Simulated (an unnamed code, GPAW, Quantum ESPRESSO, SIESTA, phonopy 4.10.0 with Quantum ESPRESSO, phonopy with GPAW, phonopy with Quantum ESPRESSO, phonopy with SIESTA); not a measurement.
## MgS (F-43m): bases and programs for finite displacements

Aim: the phonons of MgS (F-43m) from the forces of several programs and bases.

Method: DFT LDA, scalar-relativistic, plane waves, PseudoDojo norm-conserving pseudopotentials (first level), in Quantum ESPRESSO 7.5.

Most raw output is cut from this account.

**1. The structure**

Symmetry: F-43m, No. 216, cubic system. The conventional cell has a = 5.666 Å, b = 5.666 Å, c = 5.666 Å, α = 90.00°, β = 90.00°, γ = 90.00°. Nearest to Mg lie 4 S at 2.45 Å. Nearest to S lie 4 Mg at 2.45 Å. Farther neighbours and most contacts between anions are not listed.

**2. A first look**

A cheap run with smearing and empty bands tells whether the crystal has a gap, which sets the smearing width and the k meshes later on.

This step: DFT LDA, scalar-relativistic, plane waves, PAW; PAW set soft_1 (unnamed code).

input.yaml

```yaml
crystal:
  lattice:
    - [-2.83312005, 0.0, 2.83312005]
    - [0.0, 2.83312005, 2.83312005]
    - [-2.83312005, 2.83312005, 0.0]
  atoms:
    - { symbol: Mg, position: [0.0, 0.0, 0.0] }
    - { symbol: S, position: [0.75, 0.75, 0.75] }
kpoints:
  mp_grid: { grid: [6, 6, 6] }
hamiltonian:
  xc: lda
  pseudopotentials: { kind: paw, paw: { folder: soft_1 }, xc_functional: pbe }
scf:
  occupations: { method: gaussian, width: 0.1 }
output:
  forces: true
  stress: true
  eigenvalues: true
```

Started as:

```sh
$ dft run input.yaml --threads 4 --pin off --max-ram 9216MiB --backend cpu --events-out ev --progress --plain --runs-dir out
```

Run time: 1.1 s. Hardware: 4 threads of Intel Xeon 6975P-C (Granite Rapids), shared host; peak memory 0.32 GiB.

Numbers from this step:

```
pressure          : -2.187 GPa
gap on the k-mesh : 3.172 eV
volume per atom   : 22.74 Å³
```

A gap of 3.2 eV opens on this mesh, so the crystal is taken as an insulator; the start stands at -2.2 GPa.

**3. The level's own cell, Quantum ESPRESSO LDA**

A level has its own equilibrium cell, which is sought here; levels that aren't relaxed below take the first one's cell. Plane waves with PseudoDojo NC potentials: the basis doesn't move with the atoms and converges with the cutoff.

This step: DFT LDA, scalar-relativistic, plane waves, PseudoDojo norm-conserving pseudopotentials (Quantum ESPRESSO 7.5).

relax.py

```python
import os
import numpy as np
from ase.io import read, write
from ase.calculators.espresso import Espresso, EspressoProfile
from ase.constraints import FixSymmetry
from ase.optimize import BFGS
from ase.filters import FrechetCellFilter

def calculator(label):
    return Espresso(profile=EspressoProfile(command='mpirun -n 4 pw.x -nk 4', pseudo_dir=os.path.abspath('pseudo')), directory=label,
                    pseudopotentials={'Mg': 'Mg.upf', 'S': 'S.upf'}, kpts=(6, 6, 6),
                    input_data=dict(ecutwfc=88.0, ecutrho=352.0, occupations='smearing', smearing='gaussian', degauss=0.002, conv_thr=1e-10,
                                    mixing_beta=0.7, electron_maxstep=200, tprnfor=True, tstress=True))

atoms = read('POSCAR')
atoms.set_constraint(FixSymmetry(atoms, symprec=1e-3))
atoms.calc = calculator('relax')
opt = BFGS(FrechetCellFilter(atoms), trajectory='relax.traj')
if not opt.run(fmax=0.002, steps=80):
    raise RuntimeError('relaxation not converged')
print('cell', atoms.cell.cellpar().round(4), 'volume per atom', round(atoms.get_volume() / len(atoms), 4))
```

POSCAR

```
Mg S 
 1.0000000000000000
    -2.8331200499999998    0.0000000000000000    2.8331200499999998
     0.0000000000000000    2.8331200499999998    2.8331200499999998
    -2.8331200499999998    2.8331200499999998    0.0000000000000000
 Mg  S  
   1   1
Direct
 -0.0000000000000000  0.0000000000000000 -0.0000000000000000
  0.7500000000000001  0.7500000000000001  0.7499999999999998
```

Started as:

```sh
$ python relax.py
```

The steps of the relaxation:

```
step  energy less that of the first step (eV)  volume (Å³)
   1                                   0.0000        45.48
   2                                  -0.0035        45.19
   3                                  -0.0113        43.76
   4                                  -0.0113        43.82
```

```
conventional cell, symmetrised  before  after  change
                         a (Å)   5.666  5.596  -1.2 %
                         b (Å)   5.666  5.596  -1.2 %
                         c (Å)   5.666  5.596  -1.2 %
              volume (Å³/atom)   22.74  21.91  -3.6 %
```

The relaxed structure:

```xyz
2
Lattice="-2.7982 0.0000 2.7982 0.0000 2.7982 2.7982 -2.7982 2.7982 0.0000" Properties=species:S:1:pos:R:3 pbc="T T T"
Mg    0.0000    0.0000    0.0000
S    -4.1974    4.1974    4.1974
```

Worked out from the results:

| Quantity | Value |
| --- | --- |
| volume per atom | 21.91 Å³ |

The cutoff is raised for this step, since the stress converges more slowly than the forces and a low one would shrink the cell.

**4. Forces on displaced supercells, Quantum ESPRESSO LDA (own cell)**

Moving one atom of a 2×2×2 supercell by 0.02 Å and reading all forces gives a row of force constants; symmetry keeps the number of cells small.

forces.py

```python
import os
import numpy as np
from ase.io import read, write
from ase.calculators.espresso import Espresso, EspressoProfile
from glob import glob

def calculator(label):
    return Espresso(profile=EspressoProfile(command='mpirun -n 4 pw.x -nk 4', pseudo_dir=os.path.abspath('pseudo')), directory=label,
                    pseudopotentials={'Mg': 'Mg.upf', 'S': 'S.upf'}, kpts=(3, 3, 3),
                    input_data=dict(ecutwfc=76.0, ecutrho=304.0, occupations='smearing', smearing='gaussian', degauss=0.002, conv_thr=1e-10,
                                    mixing_beta=0.7, electron_maxstep=200, tprnfor=True, tstress=False))

forces = []
for name in sorted(glob('POSCAR-*')):
    atoms = read(name, format='vasp')
    atoms.calc = calculator(name.replace('POSCAR', 'disp'))
    forces.append(atoms.get_forces())
    print(name, 'energy', round(atoms.get_potential_energy(), 6), 'eV  largest force', round(float(abs(forces[-1]).max()), 5), 'eV/A', flush=True)
np.save('forces.npy', np.array(forces))
```

POSCAR

```
Mg S 
 1.0000000000000000
    -2.7982442999999995    0.0000000000000000    2.7982442999999990
     0.0000000000000000    2.7982442999999995    2.7982442999999990
    -2.7982442999999995    2.7982442999999995    0.0000000000000000
 Mg  S  
   1   1
Direct
 -0.0000000000000000  0.0000000000000000 -0.0000000000000000
  0.7500000000000001  0.7500000000000001  0.7499999999999998
```

displace.py

```python
import phonopy
from phonopy.interface.calculator import read_crystal_structure, write_supercells_with_displacements

cell, info = read_crystal_structure('POSCAR', interface_mode='vasp')
ph = phonopy.Phonopy(cell, supercell_matrix=[2, 2, 2], primitive_matrix='P')
ph.generate_displacements(distance=0.02)
write_supercells_with_displacements('vasp', ph.supercell, ph.supercells_with_displacements)
ph.save('phonopy_disp.yaml')
print(len(ph.supercells_with_displacements), 'displaced supercells of', len(ph.supercell), 'atoms')
```

Started as:

```sh
$ python displace.py
$ python forces.py
```

The largest force components lie between 0.10 and 0.11 eV/Å.

**5. From forces to phonons, Quantum ESPRESSO LDA (own cell)**

Forces over shifts give the constants, symmetry fills in the rest, and the drift of the forces is removed so that the acoustic modes vanish at Γ. Only wavevectors that fit the supercell are exact.

phonons.py

```python
import numpy as np
import phonopy

ph = phonopy.load('phonopy_disp.yaml', produce_fc=False, is_nac=False)
f = np.load('forces.npy')
ph.forces = f - f.mean(axis=1, keepdims=True)
ph.produce_force_constants()
ph.symmetrize_force_constants()
ph.run_mesh([2, 2, 2], is_gamma_center=True)
for q, w, x in zip(ph.mesh.qpoints, ph.mesh.weights, ph.mesh.frequencies):
    print('q', np.round(q, 4), 'weight', w, 'THz', np.round(x, 3))
ph.run_mesh([15, 15, 15], is_gamma_center=True)
ph.run_thermal_properties(temperatures=[100, 300], cutoff_frequency=0.05)
for t, F, S, C in zip(*ph.thermal_properties.thermal_properties):
    print(f'T {t:.0f} K  F {F:.3f} kJ/mol  S {S:.3f} J/K/mol  Cv {C:.3f} J/K/mol')
```

Started as:

```sh
$ python phonons.py
```

Numbers from this step:

| Property | Result |
| --- | --- |
| share of modes beyond 3i cm⁻¹ on the dense interpolated mesh | 0 |
| mean frequency | 247.1 cm⁻¹ |
| Debye temperature (second moment) | 501 K |
| logarithmic mean frequency | 214.8 cm⁻¹ |
| lowest frequency on the path | 0 cm⁻¹ |
| highest optical zone-centre mode (no LO-TO term) | 343.4 cm⁻¹ |
| lowest optical zone-centre mode | 343.4 cm⁻¹ |
| lowest mode on the q mesh (acoustic ones at the zone centre apart) | 78.74 cm⁻¹ |
| zero-point energy per atom | 45.96 meV |
| heat capacity at 300 K | 21.84 J/(mol atoms K) |
| vibrational entropy at 300 K | 25.86 J/(mol atoms K) |

No LO-TO term; unit eigenvectors of the mass-weighted matrix. Modes at Γ, with each element's share of the kinetic energy:

```
mode  frequency (cm⁻¹)  symmetry  Mg %  S %
   1               0.0        T2    43   57
   2               0.0        T2    43   57
   3               0.0        T2    43   57
   4             343.4        T2    57   43
   5             343.4        T2    57   43
   6             343.4        T2    57   43
```

Displacements in mode 5 (343.4 cm⁻¹), the largest set to 1:
```
Mg1  0.00 -0.28  1.00
S2   0.00  0.21 -0.76
```

Frequencies (cm⁻¹) at each irreducible wavevector; negative means imaginary. Frequencies by wavevector:

```
q (fractions)  star  mode 1  mode 2  mode 3  mode 4  mode 5  mode 6
        0 0 0     1       0       0       0   343.4   343.4   343.4
     -0.5 0 0     4   78.74   78.74   273.8   341.1   341.1   346.6
  -0.5 -0.5 0     3   118.2   118.2   286.1   339.5   339.5   346.7
```

Phonopy, no LO-TO term. The phonon branches at the labelled points (cm⁻¹):

```
    point  branch 1  branch 2  branch 3  branch 4  branch 5  branch 6
        Γ         0         0         0       343       343       343
  halfway        84        84       190       342       342       353
        X       118       118       286       340       340       347
  halfway       115       138       281       328       340       355
        U       107       171       270       315       340       363
jump to K       107       171       270       315       340       363
  halfway        58       115       195       341       343       352
        Γ         0         0         0       343       343       343
  halfway        55        55       182       342       342       352
        L        79        79       274       341       341       347
  halfway        98       150       264       321       341       361
        W       140       162       270       306       346       362
  halfway       129       140       278       320       343       357
        X       118       118       286       340       340       347
```

The phonon density of states has structure finer than the step of the table below, so its rows give means over 10 cm⁻¹, whole bins alone (the curve runs from -10 to 386 cm⁻¹). Peaks (cm⁻¹: height): Mg 104.5: 0.0123, 340.8: 0.0936, 353.3: 0.0423; S 104.5: 0.0146, 263.7: 0.0235, 340.8: 0.0772.

Phonopy on the run's constants, 17x17x17 mesh, Gaussian sigma 2.8 cm-1. Table of phonon density of states by wavenumber; means over each step; values in 1/cm⁻¹/cell:

```
wavenumber (cm⁻¹)       Mg        S
                0   2.5e-5   3.0e-5
               10   1.0e-4   1.3e-4
               20   2.8e-4   3.7e-4
               30   8.4e-4  0.00110
               40  0.00134  0.00175
               50  0.00234  0.00303
               60  0.00331  0.00424
               70  0.00559  0.00706
               80  0.00903   0.0112
               90   0.0103   0.0126
              100   0.0109   0.0130
              110   0.0107   0.0125
              120  0.00957   0.0111
              130  0.00649  0.00776
              140  0.00524  0.00675
              150  0.00551  0.00740
              160  0.00563  0.00802
              170  0.00473  0.00694
              180  0.00158  0.00244
              190  0.00107  0.00182
              200  0.00109  0.00197
              210  0.00137  0.00254
              220  0.00171  0.00341
              230  0.00209  0.00445
              240  0.00259  0.00609
              250  0.00344  0.00964
              260  0.00494   0.0193
              270  0.00234   0.0146
              280   2.2e-4  0.00388
              290   6.3e-6   3.6e-4
              300   3.4e-4   2.4e-5
              310  0.00803  0.00129
              320   0.0161  0.00462
              330   0.0185  0.00901
              340   0.0660   0.0531
              350   0.0401   0.0252
              360   0.0325   0.0186
              370  0.00358  0.00223
              380   1.1e-6   7.0e-7
```

Harmonic thermodynamic functions per atom, summed by phonopy over a mesh off the zone centre; melting is ignored. Thermodynamic functions:

```
T (K)  F_vib (meV/atom)  S (J/mol-atom/K)  C_V (J/mol-atom/K)
    0             45.96                 0                   0
   50             45.62             2.203               4.426
  100             43.22             7.209               10.71
  200             30.26             17.55               18.83
  300              7.58             25.86               21.84
  400             -22.7             32.34               23.11
  500            -59.01             37.57               23.74
  600            -100.3             41.93                24.1
  700            -145.7             45.66               24.32
  800            -194.8             48.92               24.46
  900              -247             51.81               24.56
 1000            -302.1              54.4               24.63
```

The lowest mode on the 2×2×2 mesh, acoustic ones at Γ apart, lies at 79 cm⁻¹.

**6. Relaxing the cell, GPAW LDA**

A level has its own equilibrium cell, which is sought here; levels that aren't relaxed below take the first one's cell. Plane waves don't move with the atoms and converge with the cutoff; the PAW setups add fixed atomic parts.

This step: DFT LDA, scalar-relativistic, plane waves, GPAW PAW setups (GPAW 26.7.0).

relax.py

```python
import os
import numpy as np
from ase.io import read, write
from gpaw import GPAW, PW, FermiDirac
from ase.constraints import FixSymmetry
from ase.optimize import BFGS
from ase.filters import FrechetCellFilter

def calculator(label):
    return GPAW(mode=PW(850), xc='LDA', kpts={'size': (6, 6, 6), 'gamma': True}, occupations=FermiDirac(0.01),
                convergence={'forces': 1e-4, 'density': 1e-7}, maxiter=200, txt=label + '.txt')

atoms = read('POSCAR')
atoms.set_constraint(FixSymmetry(atoms, symprec=1e-3))
atoms.calc = calculator('relax')
opt = BFGS(FrechetCellFilter(atoms), trajectory='relax.traj')
if not opt.run(fmax=0.002, steps=80):
    raise RuntimeError('relaxation not converged')
print('cell', atoms.cell.cellpar().round(4), 'volume per atom', round(atoms.get_volume() / len(atoms), 4))
```

POSCAR is that of step 4.

Started as:

```sh
$ mpirun -n 4 gpaw python relax.py
```

Little changed from the start: no atom moved by 0.005 Å and no cell edge by 0.1 %.

Worked out from the results:

```
volume per atom : 21.88 Å³
```

Its volume is 0.1 % below that of the first level. The cutoff is raised for this step, since the stress converges more slowly than the forces and a low one would shrink the cell.

**7. Displaced cells, GPAW LDA (own cell)**

forces.py

```python
import os
import numpy as np
from ase.io import read, write
from gpaw import GPAW, PW, FermiDirac
from glob import glob
from ase.parallel import parprint, world

def calculator(label):
    return GPAW(mode=PW(650), xc='LDA', kpts={'size': (3, 3, 3), 'gamma': True}, occupations=FermiDirac(0.01),
                convergence={'forces': 1e-4, 'density': 1e-7}, maxiter=200, txt=label + '.txt')

forces = []
for name in sorted(glob('POSCAR-*')):
    atoms = read(name, format='vasp')
    atoms.calc = calculator(name.replace('POSCAR', 'disp'))
    forces.append(atoms.get_forces())
    parprint(name, 'energy', round(atoms.get_potential_energy(), 6), 'eV  largest force', round(float(abs(forces[-1]).max()), 5), 'eV/A', flush=True)
if world.rank == 0:
    np.save('forces.npy', np.array(forces))
```

POSCAR

```
Mg S 
 1.0000000000000000
    -2.7971131999999996    0.0000000000000000    2.7971131999999992
     0.0000000000000000    2.7971131999999996    2.7971131999999996
    -2.7971131999999996    2.7971131999999996    0.0000000000000000
 Mg  S  
   1   1
Direct
 -0.0000000000000000  0.0000000000000000 -0.0000000000000000
  0.7499999999999998  0.7499999999999998  0.7500000000000001
```

displace.py is that of step 4.

Started as:

```sh
$ python displace.py
$ mpirun -n 4 gpaw python forces.py
```

Worked out from the results:

| Quantity | Value |
| --- | --- |
| net force left over, by displaced cell | 0, 0 eV/Å |

The largest force components lie between 0.10 and 0.11 eV/Å. The forces are taken at 650 eV, well under the cutoff of the relaxation, so they carry a larger basis error.

[end of part 1 of 3]

[Host names and launcher messages were left out of these logs when they were recorded.]

[Logs are printed without paths, hosts, clocks, repeated set-up lines and the standing remarks that a program may print on its own settings, such as how far it seeks lower states.]

[Hosts, paths, dates, database ids (printed as entryN), source tags and the programs' standing remarks are cut or masked in the printed files.]
